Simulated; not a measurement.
# ZnO (P6_3mc): Sb_O, q = +1, part 2 of 2

Wanted: the geometry of Sb_O at charge +1 in ZnO (P6_3mc), and the states that it brings. We take a cell of 72 host atoms with 1 O taken out and 1 Sb put in.

Plane-wave PAW DFT, r2SCAN; relaxation and single points of a defect supercell at fixed charge in a uniform background.

So far: The starting structure; Geometry, r2SCAN.

### Step 3. Single point

Level of this step: plane-wave PAW DFT, r2SCAN; single point of a charged defect supercell on the structure relaxed with r2SCAN; PAW set soft_1.

The relaxed structure is kept and the sampling changed to a 2×2×2 shifted mesh. This run also reports how far each state near the gap is spread, and the spin density at the nuclei.

The sampling is now a 2×2×2 shifted mesh.

qp1_M2.point/input.yaml

```yaml
crystal:
  checkpoint: "../qp1_M2.relax.run"
  host: checkpoint
total_charge: 1
basis:
  ecutwfc: 500
  xc_grid: 2
hamiltonian:
  xc: r2scan
  pseudopotentials: { kind: paw, paw: { folder: soft_1 } }
kpoints:
  mp_grid: { grid: [2, 2, 2], shift: [0.5, 0.5, 0.5] }
magnetization:
  spin_polarized: true
  initial_magnetization: 2
  spin_locking: { lock_magnetization: hard }
scf:
  occupations: { method: fermi_dirac, width: 0.01 }
  max_iter: 100
output:
  forces: true
  eigenvalues: true
  charged_corrections:
    epsilon: [5.3, 5.3, 5.34]
    static_epsilon: [10.07, 10.07, 10.93]
    defect_position: [0.555556, 0.444444, 0.439946]
  eigenstates: { localisation: true }
  populations: true
  efg: {}
checkpoint:
  read: "../qp1_M2.relax.run"
  write: "../qp1_M2.point.run"
  compress: false
  write_wavefunctions: false
  write_every: 100000
```

Started as:

```sh
$ dft run input.yaml --threads 4 --pin off --max-ram 15073MiB --backend cpu --events-out ev --progress --plain --runs-dir out
```

Numbers of over 12 decimals in the logs are rounded to 6 here.

The program printed:

```text
[...]
crystal.checkpoint: the structure is that of <dir>, a `relax` run, at its step 9: its result, under r2scan at a charge of 1 e; 72 atoms read, 0 with a starting moment; crystal.structure_sha256 for this input is
Sb: output.efg is read without spin–orbit coupling, which moves field gradients at and beside such atoms by some per cent and up to a factor of two; PAW files take it under magnetization.noncollinear and magnetization.spin_orbit
[...]
Crystal: 72 atoms, lattice volume = 850.248 Å³
Basis set: ecut = 500 eV, 21561 PW (Γ), exchange–correlation on 144×144×160 points (8 copies of the dense FFT grid, shifted against one another)
Bands: 401, of which v1, the nominal top of the filled ones, is band 328 counted from 1 (327 counted from 0)
Symmetry: 1 space group operations
[...]
k-points: 4 of 8 (time reversal used)
[...]
Stability of the state it starts from, as read at its close in the collinear treatment: not read, because the mixer in use, unlike msr1, does not test its closes by its own steps (another_mixer); its run was given moments
Starting moments: Σ|m| = 2 μB on 72 of 72 sites; this step starts from the density that it was given
[...]
SCF iter  14: F=-146151.966205 eV  HF=-146151.966205 eV  |F-HF|=9.02e-10  |Δ(HF+E_count)|=   1.09e-8  Δρ=8.03e-7 (↑5.95e-7 ↓8.03e-7)  dr2=1.33e-8  dr2_τ=5.63e-11  dr2_m=4.21e-10  M=2.000 μB ∫|m|=2.180 μB  ethr=3.33e-12  ⟨swp⟩=4.0  Hψ=10792  notcnv=0
SCF 1 converged in 14 iterations: F = -146151.966205 eV  dr2 = 1.33e-8
[...]
this state was not tested for a lower state beside it, because the mixer in use, unlike msr1, does not test its closes by its own steps (another_mixer; see scf.mixing.algorithm and scf.lower_state_search)
SCF converged after 14 iterations
Magnetization: 2.0000 μB (329.0000 up, 327.0000 down)
Absolute magnetization: 2.1914 μB (∫|ρ↑−ρ↓|, with the PAW one-centre terms)
[...]
Per-site moments (μB) at R_I (Å): [(0.000221084, 0.812475), (0.000316055, 0.810011), (0.046861, 0.794750), [... 69 left out ...]
Free energy (F): -146151.966205 eV
[...]
Internal energy: -146151.966205 eV  (E = F + TS)
E sigma→0 (E₀):  -146151.966205 eV
Fermi energy:    8.484050 (↑ 8.770325, ↓ 8.484050) eV
[...]
--- Forces (eV/Å), atoms counted from 1 ---
  atom   1  Zn     0.03314029     0.04281244    -0.12770714
  atom   2  Zn     0.01915687     0.00560475    -0.00281389
  [... 8 atoms left out ...]
  atom  11  O      0.01919269    -0.02109634    -0.00093865
  [... 15 atoms left out ...]
  atom  27  O     -0.07372271     0.03776270     0.01253927
  [... 2 atoms left out ...]
  atom  30  Zn     0.07235381    -0.11058230     0.11931276
  [... 2 atoms left out ...]
  atom  33  Zn    -0.03510146    -0.00690704     0.12516437
  [... 1 atom left out ...]
  atom  35  Sb    -0.01556500     0.03040189    -0.16409521
  [... 1 atom left out ...]
  atom  37  Zn    -0.00670464     0.03268199    -0.01853809
  atom  38  Zn     0.05096873    -0.01300598     0.04725238
  [... 4 atoms left out ...]
  atom  43  O      0.01649022     0.00695683    -0.01685637
  [... 15 atoms left out ...]
  atom  59  O     -0.03264918     0.02142436    -0.01348087
  [... 2 atoms left out ...]
  atom  62  Zn     0.02565459    -0.07927986     0.13586284
  [... 10 atoms left out ...]
  max |Σ_I F_I| component: 1.45e-2 eV/Å
--- PAW observables at the nuclei: V_zz in 10²¹ V/m², potentials from the cell's mean, atoms counted from 1 ---
  [... 20 lines on atoms farther from the defect left out ...]
  atom  11  O  V_zz =    +2.185166   η = 0.1648   by run symmetry: allowed
            electrostatic potential = -624.186015 V   contact ρ = 2155.850367 e/Å³   contact ρ_s (e/Å³): all electrons +0.443054, valence +0.570445
  [... 30 lines on atoms farther from the defect left out ...]
  atom  27  O  V_zz =    +2.100300   η = 0.1557   by run symmetry: allowed
[...]
atom  30  Zn V_zz =   +10.370453   η = 0.1579   by run symmetry: allowed
[...]
atom  33  Zn V_zz =    +8.309767   η = 0.2432   by run symmetry: allowed
[...]
atom  35  Sb V_zz =   -52.106335   η = 0.0727   by run symmetry: allowed
[...]
atom  37  Zn V_zz =    +3.157058   η = 0.3650   by run symmetry: allowed
[...]
atom  38  Zn V_zz =   +12.072578   η = 0.0845   by run symmetry: allowed
[...]
atom  43  O  V_zz =    +2.386280   η = 0.1815   by run symmetry: allowed
[...]
atom  59  O  V_zz =    +1.595634   η = 0.1697   by run symmetry: allowed
[...]
atom  62  Zn V_zz =    +4.435631   η = 0.5686   by run symmetry: allowed
[...]
F Makov-Payne    = n/a  (the rows are of the electrons' constant alone; dft place-levels tells what screens the charge)
[...]
--- Band table (eV; the first three rows and the last of 8) ---
[...]
[... further k-points left out ...]
--- Löwdin populations: 72 sites ---
  site symbol       q [e]    m [muB]
     0     Zn     10.5110    -0.0012
     1     Zn     10.5106     0.0000
  [... 8 atoms left out ...]
    10      O      7.2804     0.0755
  [... 15 atoms left out ...]
    26      O      7.2875     0.0618
  [... 2 atoms left out ...]
    29     Zn     10.5639     0.0201
  [... 2 atoms left out ...]
    32     Zn     10.5393     0.0066
  [... 1 atom left out ...]
    34     Sb     15.7046     1.3000
  [... 1 atom left out ...]
    36     Zn     10.5182    -0.0005
    37     Zn     10.5573     0.0193
  [... 4 atoms left out ...]
    42      O      7.2870     0.0614
  [... 15 atoms left out ...]
    58      O      7.2957     0.0489
  [... 2 atoms left out ...]
    61     Zn     10.5850     0.0037
  [... 10 atoms left out ...]
  spilling = 0.009051 (of n_electrons = 656.000000)
```

Run time: 11 min. Hardware: 4 threads of Arm Neoverse V1, shared host; peak memory 8.4 GiB.

The column dr2 measures how far the density is from self-consistency, as an energy; F and HF (Harris–Foulkes) agree once it is small.

Under r2SCAN at a 2×2×2 shifted mesh the largest force component on this structure is 0.16 eV/Å, so it isn't at rest in these settings.

From eigenstates.tsv, first k-point; energies on the run's zero. The participation number counts the atoms that a state is spread over, of 72; bands count from 0.

| spin | band | energy (eV) | occupation | participation | largest share on | share |
| --- | --- | --- | --- | --- | --- | --- |
| down | 321 | 6.873 | 1.00 | 56.2 | O12 | 0.04 |
| down | 322 | 6.896 | 1.00 | 52.0 | O44 | 0.04 |
| down | 323 | 6.909 | 1.00 | 52.2 | O44 | 0.04 |
| down | 324 | 7.040 | 1.00 | 54.1 | O51 | 0.03 |
| down | 325 | 7.107 | 1.00 | 50.0 | O52 | 0.04 |
| down | 326 | 8.124 | 1.00 | 6.6 | Sb35 | 0.35 |
| down | 327 | 8.667 | 0.00 | 6.3 | Sb35 | 0.36 |
| down | 328 | 8.794 | 0.00 | 5.9 | Sb35 | 0.37 |
| down | 329 | 10.085 | 0.00 | 69.0 | Sb35 | 0.03 |
| down | 330 | 10.903 | 0.00 | 58.8 | O48 | 0.03 |
| down | 331 | 11.008 | 0.00 | 55.3 | Zn37 | 0.04 |
| up | 323 | 6.886 | 1.00 | 50.8 | O44 | 0.04 |
| up | 324 | 7.020 | 1.00 | 53.3 | O51 | 0.04 |
| up | 325 | 7.088 | 1.00 | 48.4 | O23 | 0.04 |
| up | 326 | 7.628 | 1.00 | 6.9 | Sb35 | 0.34 |
| up | 327 | 7.769 | 1.00 | 6.7 | Sb35 | 0.34 |
| up | 328 | 7.930 | 1.00 | 6.9 | Sb35 | 0.34 |
| up | 329 | 10.056 | 0.00 | 69.4 | Sb35 | 0.02 |
| up | 330 | 10.847 | 0.00 | 59.4 | O48 | 0.03 |
| up | 331 | 10.957 | 0.00 | 56.0 | Zn37 | 0.04 |
| up | 332 | 11.206 | 0.00 | 66.8 | O23 | 0.02 |
| up | 333 | 11.737 | 0.00 | 58.8 | O52 | 0.03 |

Under r2SCAN at the first k-point of a 2×2×2 shifted mesh, the highest filled state is spin down, spread over 7 of 72 atoms, and the lowest empty one, 0.54 eV above it, is spin down, spread over 6 of 72 atoms.

Valence electrons by atom (Löwdin), nearest atoms first, with the excess over far atoms of the same element, which can also hold differences between inequivalent host sites (the log counts sites from 0):

| atom | distance from the centre (Å) | electrons | excess |
| --- | --- | --- | --- |
| Sb35 | 0.26 | 15.705 | - |
| Zn62 | 2.29 | 10.585 | 0.071 |
| Zn30 | 2.43 | 10.564 | 0.050 |
| Zn38 | 2.49 | 10.557 | 0.043 |
| Zn33 | 2.82 | 10.539 | 0.025 |
| O59 | 3.24 | 7.296 | -0.017 |
| Zn37 | 3.24 | 10.518 | 0.004 |
| O27 | 3.26 | 7.287 | -0.025 |

The largest moments in the atoms' spheres: Sb35 0.37, O60 0.07, O11 0.07, O36 0.06, O27 0.06, O43 0.06 μB.

Isotropic hyperfine couplings from the contact spin densities (Fermi contact term with core polarisation, no dipolar part), the largest:

| atom | isotope | distance from the centre (Å) | contact spin density (e/Å³) | A (MHz) |
| --- | --- | --- | --- | --- |
| Sb35 | 121Sb | 0.26 | -0.849 | -67.7 |
| O11 | 17O | 3.29 | 0.443 | -19.9 |
| O60 | 17O | 3.34 | 0.413 | -18.5 |
| O27 | 17O | 3.26 | 0.384 | -17.3 |
| O43 | 17O | 3.29 | 0.346 | -15.5 |
| O36 | 17O | 3.36 | 0.344 | -15.4 |
| O59 | 17O | 3.24 | 0.333 | -14.9 |
| O32 | 17O | 3.32 | 0.265 | -11.9 |
| Zn33 | 67Zn | 2.82 | -0.559 | -11.6 |
| Zn30 | 67Zn | 2.43 | 0.490 | 10.2 |

From the caveats of place-levels on the r2SCAN run of this state at a 2×2×2 shifted mesh, each cut to its opening words:

- charge +1 (2 μB): the far atoms show a dipole or second moment of the defect's charge, for which the correction takes or leaves out 0.051 eV: further moments aren't read, and [...]
- charge +1 (2 μB): its displacements don't fall off away from the defect: farther atoms stand 0.052 Å off the host's places
- charge +1 (2 μB): flagged: stability check not made

### Step 4. Results

```yaml
charge: +1
total_moment: 2.00 μB, locked in the input
energy_gained_in_the_first_finished_relaxation_of_this_state_as_set_up: 11.16 eV, from the randomly displaced start
largest_displacement_from_the_ideal_sites: 0.84 Å
neighbours_of_sb35: Zn 2.47, Zn 2.50, Zn 2.54, Zn 2.57, O 3.12, O 3.18, O 3.22, O 3.24 Å
correction_by_place_levels_image_charge_and_alignment_r2scan: 0.55 eV
move_of_sb35_off_its_site: 0.26 Å
highest_filled_state_at_the_first_k_point: spin down, spread over 7 of 72 atoms
lowest_empty_state_at_the_first_k_point: 0.54 eV above it, spin down, spread over 6 of 72 atoms
```

In words: At charge +1 the cell relaxes by 11.16 eV from its start (a figure that depends in part on that start) in its first finished relaxation; after the last one (r2SCAN) atoms stand up to 0.84 Å from the ideal sites; at the first k-point the highest filled state is spread over 7 of 72 atoms and the lowest empty one lies 0.54 eV above it. place-levels (r2SCAN) holds charge +1 at 2 μB (lowest) and 0 μB (0.25 eV over the lowest), and puts (+1/0) at 1.01 eV above the valence top, with a gap of 1.23 eV. The energy fell by 11.161 eV from the randomly displaced start; against the sites as typed, Zn33 ends farthest off, by 0.84 Å, once the mean shift is taken out. Against a neutral run at the same places, place-levels reads the difference in charge as narrow (1.31 Å where it is widest against the cell, wide from 1.46 Å); the carrier so read can be that of either run. What this leaves open: r2SCAN makes the gap too small and tends to spread out bound carriers; spin–orbit coupling, which can matter with heavy atoms, is left out; force components of up to 0.16 eV/Å remain in a run at the final settings.

[Logs are printed without paths, hosts, clocks, repeated set-up lines and the standing remarks that a program may print on its own settings, such as how far it seeks lower states.]

[Hosts, paths, dates, database ids (printed as entryN), source tags and the programs' standing remarks are cut or masked in the printed files.]

[A defect's name tells the site on which it was built; relaxed atoms can leave that site.]

[For some hosts the program warned that the k-mesh of the response run may be too coarse for force constants and the static dielectric constant; such warnings are not shown here.]
